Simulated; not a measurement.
**AlN (P6_3mc): V_Al, q = 0**

Aim: the structure, spin and electronic states of V_Al in AlN (P6_3mc) with charge 0. The model is a cell of 72 host atoms with 1 Al taken out.

Program: an electronic-structure code. Level of theory: plane-wave PAW DFT, r2SCAN; relaxation and single points of a defect supercell. Results are calculated unless marked as measured.

### Step 1. Set-up

The cell holds 71 atoms: 35 Al and 36 N. Its edges and angles: a = 9.320 Å, b = 9.320 Å, c = 9.956 Å, α = 90.0°, β = 90.0°, γ = 120.0°. It derives from AlN (space group P6_3mc). Nearest the centre at fractional (0.444, 0.556, 0.500): N11 at 1.89 Å, N42 at 1.89 Å, N34 at 1.89 Å, N39 at 1.90 Å, Al9 at 3.07 Å, Al40 at 3.07 Å, Al33 at 3.07 Å, Al13 at 3.07 Å.

Coordinates:

```xyz
71
Lattice="9.3196 0.0000 0.0000 -4.6598 8.0710 0.0000 0.0000 0.0000 9.9565" Properties=species:S:1:pos:R:3 pbc="T T T"
Al    1.5533    0.8968    2.4852
Al    0.0000    1.7936    4.9743
N     1.5533    0.8968    4.3848
N     0.0000    1.7936    1.8957
Al    1.5533    0.8968    7.4634
Al    0.0000    1.7936    9.9525
N     1.5533    0.8968    9.3631
N     0.0000    1.7936    6.8739
Al    0.0000    3.5871    2.4852
Al   -1.5533    4.4839    4.9743
N     0.0000    3.5871    4.3848
N    -1.5533    4.4839    1.8957
Al    0.0000    3.5871    7.4634
Al   -1.5533    4.4839    9.9525
N     0.0000    3.5871    9.3631
N    -1.5533    4.4839    6.8739
Al   -1.5533    6.2774    2.4852
Al   -3.1065    7.1742    4.9743
N    -1.5533    6.2774    4.3848
N    -3.1065    7.1742    1.8957
Al   -1.5533    6.2774    7.4634
Al   -3.1065    7.1742    9.9525
N    -1.5533    6.2774    9.3631
N    -3.1065    7.1742    6.8739
Al    4.6598    0.8968    2.4852
Al    3.1065    1.7936    4.9743
N     4.6598    0.8968    4.3848
N     3.1065    1.7936    1.8957
Al    4.6598    0.8968    7.4634
Al    3.1065    1.7936    9.9525
N     4.6598    0.8968    9.3631
N     3.1065    1.7936    6.8739
Al    3.1065    3.5871    2.4852
N     3.1065    3.5871    4.3848
N     1.5533    4.4839    1.8957
Al    3.1065    3.5871    7.4634
Al    1.5533    4.4839    9.9525
N     3.1065    3.5871    9.3631
N     1.5533    4.4839    6.8739
Al    1.5533    6.2774    2.4852
Al    0.0000    7.1742    4.9743
N     1.5533    6.2774    4.3848
N     0.0000    7.1742    1.8957
Al    1.5533    6.2774    7.4634
Al    0.0000    7.1742    9.9525
N     1.5533    6.2774    9.3631
N     0.0000    7.1742    6.8739
Al    7.7663    0.8968    2.4852
Al    6.2130    1.7936    4.9743
N     7.7663    0.8968    4.3848
N     6.2130    1.7936    1.8957
Al    7.7663    0.8968    7.4634
Al    6.2130    1.7936    9.9525
N     7.7663    0.8968    9.3631
N     6.2130    1.7936    6.8739
Al    6.2130    3.5871    2.4852
Al    4.6598    4.4839    4.9743
N     6.2130    3.5871    4.3848
N     4.6598    4.4839    1.8957
Al    6.2130    3.5871    7.4634
Al    4.6598    4.4839    9.9525
N     6.2130    3.5871    9.3631
N     4.6598    4.4839    6.8739
Al    4.6598    6.2774    2.4852
Al    3.1065    7.1742    4.9743
N     4.6598    6.2774    4.3848
N     3.1065    7.1742    1.8957
Al    4.6598    6.2774    7.4634
Al    3.1065    7.1742    9.9525
N     4.6598    6.2774    9.3631
N     3.1065    7.1742    6.8739
```

Known beforehand: the electronic dielectric constant, (4.49, 4.49, 4.72), and the static one, (8.15, 8.15, 9.65), computed on the host (DFPT, PBEsol, on the r2SCAN cell), and a cell off the functional's own equilibrium shifts the ionic part.

The cell's shortest repeat is 9.3 Å.

The run is spin-polarised, with the moment locked to 1 μB.

### Step 2. Relaxing the atoms, r2SCAN

Each atom starts 0.05 Å or so off its site in a random direction: a symmetric start keeps its symmetry, and would miss off-centre moves and Jahn–Teller distortions. Forces are taken at one point at (¼, ¼, ¼). The electron count is odd, so at least one spin is unpaired; this run locks the moment at 1 μB.

q0_M1.relax/input.yaml reads:

```yaml
crystal:
  lattice:
    - [9.31956554, 9.0e-08, 0.0]
    - [-4.65978284, 8.07098046, 0.0]
    - [0.0, 0.0, 9.95647772]
  atoms:
    - { symbol: Al, position: [0.22222222, 0.11111111, 0.24960167] }
    - { symbol: Al, position: [0.11111111, 0.22222222, 0.49960167] }
    - { symbol: "N", position: [0.22222222, 0.11111111, 0.44039833] }
    - { symbol: "N", position: [0.11111111, 0.22222222, 0.19039833] }
    - { symbol: Al, position: [0.22222222, 0.11111111, 0.74960167] }
    - { symbol: Al, position: [0.11111111, 0.22222222, 0.99960167] }
    - { symbol: "N", position: [0.22222222, 0.11111111, 0.94039833] }
    - { symbol: "N", position: [0.11111111, 0.22222222, 0.69039833] }
    - { symbol: Al, position: [0.22222222, 0.44444444, 0.24960167] }
    - { symbol: Al, position: [0.11111111, 0.55555556, 0.49960167] }
    - { symbol: "N", position: [0.22222222, 0.44444444, 0.44039833] }
    - { symbol: "N", position: [0.11111111, 0.55555556, 0.19039833] }
    - { symbol: Al, position: [0.22222222, 0.44444444, 0.74960167] }
    - { symbol: Al, position: [0.11111111, 0.55555556, 0.99960167] }
    - { symbol: "N", position: [0.22222222, 0.44444444, 0.94039833] }
    - { symbol: "N", position: [0.11111111, 0.55555556, 0.69039833] }
    - { symbol: Al, position: [0.22222222, 0.77777778, 0.24960167] }
    - { symbol: Al, position: [0.11111111, 0.88888889, 0.49960167] }
    - { symbol: "N", position: [0.22222222, 0.77777778, 0.44039833] }
    - { symbol: "N", position: [0.11111111, 0.88888889, 0.19039833] }
    - { symbol: Al, position: [0.22222222, 0.77777778, 0.74960167] }
    - { symbol: Al, position: [0.11111111, 0.88888889, 0.99960167] }
    - { symbol: "N", position: [0.22222222, 0.77777778, 0.94039833] }
    - { symbol: "N", position: [0.11111111, 0.88888889, 0.69039833] }
    - { symbol: Al, position: [0.55555556, 0.11111111, 0.24960167] }
    - { symbol: Al, position: [0.44444444, 0.22222222, 0.49960167] }
    - { symbol: "N", position: [0.55555556, 0.11111111, 0.44039833] }
    - { symbol: "N", position: [0.44444444, 0.22222222, 0.19039833] }
    - { symbol: Al, position: [0.55555556, 0.11111111, 0.74960167] }
    - { symbol: Al, position: [0.44444444, 0.22222222, 0.99960167] }
    - { symbol: "N", position: [0.55555556, 0.11111111, 0.94039833] }
    - { symbol: "N", position: [0.44444444, 0.22222222, 0.69039833] }
    - { symbol: Al, position: [0.55555556, 0.44444444, 0.24960167] }
    - { symbol: "N", position: [0.55555556, 0.44444444, 0.44039833] }
    - { symbol: "N", position: [0.44444444, 0.55555556, 0.19039833] }
    - { symbol: Al, position: [0.55555556, 0.44444444, 0.74960167] }
    - { symbol: Al, position: [0.44444444, 0.55555556, 0.99960167] }
    - { symbol: "N", position: [0.55555556, 0.44444444, 0.94039833] }
    - { symbol: "N", position: [0.44444444, 0.55555556, 0.69039833] }
    - { symbol: Al, position: [0.55555556, 0.77777778, 0.24960167] }
    - { symbol: Al, position: [0.44444444, 0.88888889, 0.49960167] }
    - { symbol: "N", position: [0.55555556, 0.77777778, 0.44039833] }
    - { symbol: "N", position: [0.44444444, 0.88888889, 0.19039833] }
    - { symbol: Al, position: [0.55555556, 0.77777778, 0.74960167] }
    - { symbol: Al, position: [0.44444444, 0.88888889, 0.99960167] }
    - { symbol: "N", position: [0.55555556, 0.77777778, 0.94039833] }
    - { symbol: "N", position: [0.44444444, 0.88888889, 0.69039833] }
    - { symbol: Al, position: [0.88888889, 0.11111111, 0.24960167] }
    - { symbol: Al, position: [0.77777778, 0.22222222, 0.49960167] }
    - { symbol: "N", position: [0.88888889, 0.11111111, 0.44039833] }
    - { symbol: "N", position: [0.77777778, 0.22222222, 0.19039833] }
    - { symbol: Al, position: [0.88888889, 0.11111111, 0.74960167] }
    - { symbol: Al, position: [0.77777778, 0.22222222, 0.99960167] }
    - { symbol: "N", position: [0.88888889, 0.11111111, 0.94039833] }
    - { symbol: "N", position: [0.77777778, 0.22222222, 0.69039833] }
    - { symbol: Al, position: [0.88888889, 0.44444444, 0.24960167] }
    - { symbol: Al, position: [0.77777778, 0.55555556, 0.49960167] }
    - { symbol: "N", position: [0.88888889, 0.44444444, 0.44039833] }
    - { symbol: "N", position: [0.77777778, 0.55555556, 0.19039833] }
    - { symbol: Al, position: [0.88888889, 0.44444444, 0.74960167] }
    - { symbol: Al, position: [0.77777778, 0.55555556, 0.99960167] }
    - { symbol: "N", position: [0.88888889, 0.44444444, 0.94039833] }
    - { symbol: "N", position: [0.77777778, 0.55555556, 0.69039833] }
    - { symbol: Al, position: [0.88888889, 0.77777778, 0.24960167] }
    - { symbol: Al, position: [0.77777778, 0.88888889, 0.49960167] }
    - { symbol: "N", position: [0.88888889, 0.77777778, 0.44039833] }
    - { symbol: "N", position: [0.77777778, 0.88888889, 0.19039833] }
    - { symbol: Al, position: [0.88888889, 0.77777778, 0.74960167] }
    - { symbol: Al, position: [0.77777778, 0.88888889, 0.99960167] }
    - { symbol: "N", position: [0.88888889, 0.77777778, 0.94039833] }
    - { symbol: "N", position: [0.77777778, 0.88888889, 0.69039833] }
  host:
    repeats: [3, 3, 2]
    atoms:
      - { symbol: Al, position: [0.66666667, 0.33333333, 0.49920333] }
      - { symbol: Al, position: [0.33333333, 0.66666667, 0.99920333] }
      - { symbol: "N", position: [0.66666667, 0.33333333, 0.88079667] }
      - { symbol: "N", position: [0.33333333, 0.66666667, 0.38079667] }
basis:
  ecutwfc: 500
  xc_grid: 2
hamiltonian:
  xc: r2scan
  pseudopotentials: { kind: paw, paw: { folder: soft_1 } }
kpoints:
  mp_grid: { grid: [1, 1, 1], shift: [0.25, 0.25, 0.25] }
magnetization:
  spin_polarized: true
  initial_magnetization: 1
  spin_locking: { lock_magnetization: hard }
scf:
  occupations: { method: fixed }
  max_iter: 100
output:
  forces: true
  charged_corrections:
    epsilon: [4.49, 4.49, 4.72]
    static_epsilon: [8.15, 8.15, 9.65]
    defect_position: [0.444444, 0.555556, 0.499602]
relax:
  f_tol: 0.02
  max_steps: 80
  random_displacement: { amplitude: 0.05, seed: 5766 }
checkpoint:
  write: "../q0_M1.relax.run"
  compress: false
  write_wavefunctions: true
  write_every: 100000
```

Started as:

```console
> dft run input.yaml --threads 4 --pin off --max-ram 15073MiB --backend cpu --events-out ev --progress --plain --runs-dir out
```

Numbers of over 12 decimals in the logs are rounded to 6 here.

What it wrote:

```text
[... repeated set-up lines and file paths are left out, and long positions are rounded to six places ...]
Warning: This run holds its total moment fixed (magnetization.spin_locking.lock_magnetization: hard) and mixes its density by anderson or broyden (scf.mixing.algorithm, typed or taken by auto). [...]
Engine: dft, aarch64-unknown-linux-gnu
Pseudopotentials: kind: paw
Pseudopotential: Al, paw, valence charge 3, recommended cutoff 500 eV (meta_gga), soft_1/Al.paw
Pseudopotential: N, paw, valence charge 5, recommended cutoff 500 eV (meta_gga), soft_1/N.paw
Functional definition: r2SCAN
  parameter k0 = 0.174
  parameter k1 = 0.065
  parameter a1 = 4.9479
  exchange = r2scan_x(k0 = k0, k1 = k1, a1 = a1)
  correlation = r2scan_c
Crystal: 71 atoms, lattice volume = 748.907 Å³
Basis set: ecut = 500 eV, 18913 PW (Γ), exchange–correlation on 144×144×150 points (8 copies of the dense FFT grid, shifted against one another)
Bands: 214, of which v1, the nominal top of the filled ones, is band 143 counted from 1 (142 counted from 0)
Symmetry: 1 space group operations
k-points: 1
Non-local potential: Al, projectors of the file, l = 0: 2, l = 1: 2, l = 2: 1
Non-local potential: N, projectors of the file, l = 0: 2, l = 1: 2, l = 2: 1
PAW form: soft (Blöchl's): semilocal exchange-correlation on the pseudo side does not see the compensation charge
PAW frozen core: Al, regenerated for the run's functional (the file was generated under x = pbe(κ = 0.804, μ = 0.219515), c = pbe(β = 0.066725))
PAW frozen core: N, regenerated for the run's functional (the file was generated under x = pbe(κ = 0.804, μ = 0.219515), c = pbe(β = 0.066725))
PAW one-centre angular grid: Al, 302 points (default); XC on 160 Gauss nodes
PAW one-centre angular grid: N, 302 points (default); XC on 160 Gauss nodes
Initial density: superposition of atomic densities (chi_scale 0.1, normalization cell, long waves kept (reshape's long-wave potential 0.15 eV rms))
Starting moments: Σ|m| = 1 μB on 71 of 71 sites
Initial wavefunctions: pseudopotential atomic-orbital guess
Functional: x = r2scan, c = r2scan; τ floored in thin density (d = 2e-4 eV/Å³)
SCF iter   1: F=—  HF=-32908.048912 eV  |F-HF|=—  |Δ(HF+E_count)|=         —  Δρ=6.74e-2 (↑6.73e-2 ↓6.74e-2)  dr2=1.66e2  dr2_τ=4.71e0  dr2_m=2.07e-1  M=1.000 μB ∫|m|=1.013 μB  β_m=1.20  ethr=3.10e-3  ⟨swp⟩=5.0  Hψ=1386  notcnv=0  defer=136
preconditioner: auto → Resta (q_TF=auto, 2.323 Å⁻¹)  ε∞=3.3  [insulator: Δε(μ)=0.185 eV  Ē_g=15.049 eV  n_scr=144 (ndim 8)  ℏωp=22.9 eV  f_vac=0.000  ε∞_Penn≈3.3]
spin=Collinear: Resta preconditioning applied to the charge; magnetization (m = ρ↑ − ρ↓) channel mixes plain (no charge-response kernel on spin).
SCF iter   2: F=—  HF=-32876.918747 eV  |F-HF|=—  |Δ(HF+E_count)|=    3.11e1  Δρ=3.73e-2 (↑3.73e-2 ↓3.70e-2)  dr2=5.16e1  dr2_τ=5.63e-1  dr2_m=3.25e-2  M=1.000 μB ∫|m|=1.130 μB  β_m=1.20  ethr=3.10e-3  ⟨swp⟩=3.0  Hψ=738  notcnv=0  defer=139  κ⁻¹=1.0e0(r=1)
SCF iter   3: F=—  HF=-32873.494026 eV  |F-HF|=—  |Δ(HF+E_count)|=    3.42e0  Δρ=2.68e-2 (↑2.55e-2 ↓2.68e-2)  dr2=2.44e1  dr2_τ=5.55e-1  dr2_m=6.33e-2  M=1.000 μB ∫|m|=1.241 μB  β_m=1.20  ethr=3.10e-3  ⟨swp⟩=3.0  Hψ=649  notcnv=0  defer=137  κ⁻¹=6.9e-1(r=2)
SCF iter   4: F=—  HF=-32872.583253 eV  |F-HF|=—  |Δ(HF+E_count)|=   9.11e-1  Δρ=1.66e-2 (↑1.66e-2 ↓1.59e-2)  dr2=5.01e0  dr2_τ=5.95e-2  dr2_m=1.14e-1  M=1.000 μB ∫|m|=1.899 μB  β_m=1.20  ethr=3.10e-3  ⟨swp⟩=2.0  Hψ=592  notcnv=0  defer=138  κ⁻¹=2.9e-2(r=3)
SCF iter   5: F=—  HF=-32873.215620 eV  |F-HF|=—  |Δ(HF+E_count)|=   6.32e-1  Δρ=1.31e-2 (↑1.22e-2 ↓1.31e-2)  dr2=2.70e0  dr2_τ=6.94e-2  dr2_m=2.22e-1  M=1.000 μB ∫|m|=2.879 μB  β_m=1.20  ethr=1.76e-3  ⟨swp⟩=2.0  Hψ=591  notcnv=0  defer=137  κ⁻¹=2.4e-2(r=4)
SCF iter   6: F=—  HF=-32873.545436 eV  |F-HF|=—  |Δ(HF+E_count)|=   3.30e-1  Δρ=8.77e-3 (↑6.97e-3 ↓8.77e-3)  dr2=1.57e0  dr2_τ=1.63e-2  dr2_m=2.79e-2  M=1.000 μB ∫|m|=3.157 μB  β_m=1.20  ethr=9.48e-4  ⟨swp⟩=3.0  Hψ=519  notcnv=0  defer=138  κ⁻¹=5.4e-3(r=5)
SCF iter   7: F=—  HF=-32873.623969 eV  |F-HF|=—  |Δ(HF+E_count)|=   7.85e-2  Δρ=4.23e-3 (↑3.53e-3 ↓4.23e-3)  dr2=4.34e-1  dr2_τ=4.01e-3  dr2_m=4.22e-3  M=1.000 μB ∫|m|=3.144 μB  β_m=1.20  ethr=5.50e-4  ⟨swp⟩=2.0  Hψ=666  notcnv=0  defer=138  κ⁻¹=1.1e-3(r=6)
SCF iter   8: F=—  HF=-32873.665524 eV  |F-HF|=—  |Δ(HF+E_count)|=   4.16e-2  Δρ=1.88e-3 (↑1.41e-3 ↓1.88e-3)  dr2=6.32e-2  dr2_τ=1.09e-3  dr2_m=4.17e-3  M=1.000 μB ∫|m|=3.123 μB  β_m=1.20  ethr=1.52e-4  ⟨swp⟩=3.0  Hψ=525  notcnv=0  defer=139  κ⁻¹=2.7e-4(r=7)
SCF iter   9: F=—  HF=-32873.677089 eV  |F-HF|=—  |Δ(HF+E_count)|=   1.16e-2  Δρ=1.41e-3 (↑9.28e-4 ↓1.41e-3)  dr2=3.59e-2  dr2_τ=4.89e-4  dr2_m=3.51e-3  M=1.000 μB ∫|m|=3.178 μB  β_m=1.20  ethr=2.22e-5  ⟨swp⟩=3.0  Hψ=577  notcnv=0  defer=139  κ⁻¹=6.7e-5(r=8)
SCF iter  10: F=—  HF=-32873.684792 eV  |F-HF|=—  |Δ(HF+E_count)|=   7.70e-3  Δρ=7.89e-4 (↑6.11e-4 ↓7.89e-4)  dr2=1.28e-2  dr2_τ=1.43e-4  dr2_m=1.17e-3  M=1.000 μB ∫|m|=3.180 μB  β_m=1.20  ethr=1.26e-5  ⟨swp⟩=3.0  Hψ=530  notcnv=0  defer=139  κ⁻¹=2.3e-5(r=8)
[...]
relax step   3: F+E_penalty+E_count = -32876.27053547 eV  Δ(F+E_penalty+E_count) = -6.624e-1 eV  max|allowed force component| = 1.670e-1 eV/Å  Δτ_max = 0.1105 Å  (10 SCF iters, dr2 threshold 8.96e-5 eV, accepted)
relax step   4: F+E_penalty+E_count = -32876.25729531 eV  Δ(F+E_penalty+E_count) = +1.324e-2 eV  max|allowed force component| = 2.861e-1 eV/Å  Δτ_max = 0.0389 Å  (11 SCF iters, dr2 threshold 1.74e-6 eV, rejected (line search))
relax step   5: F+E_penalty+E_count = -32876.27681441 eV  Δ(F+E_penalty+E_count) = -6.279e-3 eV  max|allowed force component| = 1.444e-1 eV/Å  Δτ_max = 0.0194 Å  (13 SCF iters, accepted)
relax step   6: F+E_penalty+E_count = -32876.28025146 eV  Δ(F+E_penalty+E_count) = -3.437e-3 eV  max|allowed force component| = 1.220e-2 eV/Å  Δτ_max = 0.0202 Å  (9 SCF iters, dr2 threshold 1.30e-6 eV, accepted)
[...]
relax step   7: F+E_penalty+E_count = -32876.28025198 eV  Δ(F+E_penalty+E_count) = -5.244e-7 eV  max|allowed force component| = 1.204e-2 eV/Å  Δτ_max = 0.0000 Å  (5 SCF iters, accepted)
NSCF: frozen V_eff on 1 k-points
the band table was solved once a step of the walk had ended and its energy, with any forces and stress, was formed, with the checks that follow a solve (2432 applications of the Hamiltonian). They found nothing against the state; [...]
iter 1 solved again at ethr=4.05e-12 eV; its pass at ethr=3.10e-3 eV (dr2=1.15e-8 eV) is discarded
SCF iter   1: F=—  HF=-32876.280252 eV  |F-HF|=—  |Δ(HF+E_count)|=         —  Δρ=6.69e-7 (↑6.25e-7 ↓6.69e-7)  dr2=1.14e-8  dr2_τ=1.90e-10  dr2_m=2.93e-10  M=1.000 μB ∫|m|=3.169 μB  β_m=1.20  ethr=4.05e-12  ⟨swp⟩=1.0  Hψ=1196  notcnv=0
SCF iter   2: F=-32876.280252 eV  HF=-32876.280252 eV  |F-HF|=3.14e-9  |Δ(HF+E_count)|=   3.60e-9  Δρ=4.83e-7 (↑4.70e-7 ↓4.83e-7)  dr2=6.64e-9  dr2_τ=4.65e-11  dr2_m=2.63e-11  M=1.000 μB ∫|m|=3.169 μB  ethr=4.02e-12  ⟨swp⟩=2.0  Hψ=721  notcnv=0
SCF 8 converged in 2 iterations: F = -32876.280252 eV  dr2 = 6.64e-9
NSCF: frozen V_eff on 1 k-points
the band table was solved once a step of the walk had ended and its energy, with any forces and stress, was formed, with the checks that follow a solve (1590 applications of the Hamiltonian). They found nothing against the state; [...]
SCF converged after 2 iterations
Stability not checked: this state was not tested for a lower state beside it, because the mixer in use, unlike msr1, does not test its closes by its own steps (another_mixer; see scf.mixing.algorithm and scf.lower_state_search)
Magnetization: 1.0000 μB (143.0000 up, 142.0000 down)
Absolute magnetization: 3.1748 μB (∫|ρ↑−ρ↓|, with the PAW one-centre terms)
Spin contamination: 0.9880 ħ² per cell (⟨S²⟩ above its minimum at these occupations)
Per-site moments (μB) at R_I (Å): [(-4.621898433197654e-5, 0.777019), (-0.00288347, 0.762003), (0.000241399, 0.774690), [... 68 left out ...]
Free energy (F): -32876.280252 eV
Harris-Foulkes:  -32876.280252 eV  (|F-HF|=3.14e-9)
Internal energy: -32876.280252 eV  (E = F + TS)
E sigma→0 (E₀):  -32876.280252 eV
Fermi energy:    7.123816 (↑ 6.469026, ↓ 7.123816) eV
--- Per-component energies (eV) ---
  E_band       = 327.164489
  E_kinetic    = 5644.546963
  E_local      = -7772.590879  (includes V_loc(G=0)·N_el)
  E_nonlocal   = 1566.105513
  E_hartree    = 2875.649016
  E_xc         = -3426.201098
  E_vxc        = -4204.602887  (∫ρ·V_xc dr)
  E_paw        = -21304.408764  (= ΣΔE_a)
  E_vpaw       = -882.503164  (= ΣTr[D̂ρ^β])
  E_aug_tail   = 0.000341  (compensation charges beyond the density's cutoff)
  E_vtau       = 224.910794  (kinetic-family band-sum trace: ∫τ·v_τ [+ j·A + Jᵃ·Aᵃ] dr)
  E_ewald      = -10456.213228
  E_core_change = -3.168116  (= ΣΔE_core)
  E_smearing   = -0.000000  (= −TS)
  E_closure    = -0.000000  (closes the sum)
  Σ components = -32876.280252   (vs F -32876.280252, Δ=0.00e0)
--- Forces (eV/Å), atoms counted from 1 ---
  atom   1  Al    -0.00290214     0.00126375     0.00021531
  atom   2  Al     0.00260010    -0.01200242     0.00664543
  [... 6 atoms left out ...]
  atom   9  Al    -0.00188510    -0.00135720    -0.00525044
  [... 1 atom left out ...]
  atom  11  N     -0.00283903     0.00002529    -0.00332333
  [... 1 atom left out ...]
  atom  13  Al     0.00473705     0.00646342     0.00703215
  [... 19 atoms left out ...]
  atom  33  Al    -0.00013863    -0.00110692    -0.00254054
  atom  34  N      0.00113594    -0.00069987     0.00036924
  [... 1 atom left out ...]
  atom  36  Al    -0.00892394     0.00686549    -0.00184366
  [... 2 atoms left out ...]
  atom  39  N      0.00080547    -0.00005895    -0.00354902
  atom  40  Al     0.00124677     0.00155904     0.00026637
  [... 1 atom left out ...]
  atom  42  N     -0.00011623     0.00226868    -0.01102642
  [... 1 atom left out ...]
  atom  44  Al     0.00032864    -0.01041997    -0.00313731
  [... 27 atoms left out ...]
  max |Σ_I F_I| component: 2.10e-2 eV/Å
--- Band table (eV) ---
  k-point 0 ↑: bands = ["-9.0293", "-8.7392", "-8.6750", "-8.5756", [... 206 left out ...] "17.5786", "17.6100", "17.6614", "17.7560"]
  k-point 0 ↓: bands = ["-9.0367", "-8.7438", "-8.6835", "-8.5395", [... 206 left out ...] "17.5889", "17.6146", "17.7263", "17.7669"]
--- Relaxed structure (7 steps of the walk, 6 accepted, 0 SCFs on fresh bases) ---
  F+E_penalty+E_count = -32876.28025198 eV   max|allowed force component| = 1.204e-2 eV/Å
  atoms:
    - { symbol: Al, position: [0.221930, 0.110769, 0.249831] }
    - { symbol: Al, position: [0.111397, 0.219975, 0.501808] }
    [... 6 atoms left out ...]
    - { symbol: Al, position: [0.223483, 0.444677, 0.248845] }
    [... 1 atom left out ...]
    - { symbol: N, position: [0.199834, 0.432850, 0.435761] }
    [... 1 atom left out ...]
    - { symbol: Al, position: [0.220074, 0.442760, 0.748119] }
    [... 19 atoms left out ...]
    - { symbol: Al, position: [0.554399, 0.444646, 0.248426] }
    - { symbol: N, position: [0.565295, 0.433074, 0.435586] }
    [... 1 atom left out ...]
    - { symbol: Al, position: [0.555472, 0.442788, 0.748388] }
    [... 2 atoms left out ...]
    - { symbol: N, position: [0.443739, 0.554439, 0.706775] }
    - { symbol: Al, position: [0.555270, 0.777259, 0.244273] }
    [... 1 atom left out ...]
    - { symbol: N, position: [0.570519, 0.808037, 0.432520] }
    [... 1 atom left out ...]
    - { symbol: Al, position: [0.555644, 0.778419, 0.748887] }
    [... 27 atoms left out ...]
```

Wall time 3.4 min (4 threads of Arm Neoverse V2, shared host); peak memory 2.6 GiB.

(Part 1 of 2 ends here.)

[Logs are printed without paths, hosts, clocks, repeated set-up lines and the standing remarks that a program may print on its own settings, such as how far it seeks lower states.]

[Hosts, paths, dates, database ids (printed as entryN), source tags and the programs' standing remarks are cut or masked in the printed files.]

[A defect's name tells the site on which it was built; relaxed atoms can leave that site.]

[For some hosts the program warned that the k-mesh of the response run may be too coarse for force constants and the static dielectric constant; such warnings are not shown here.]
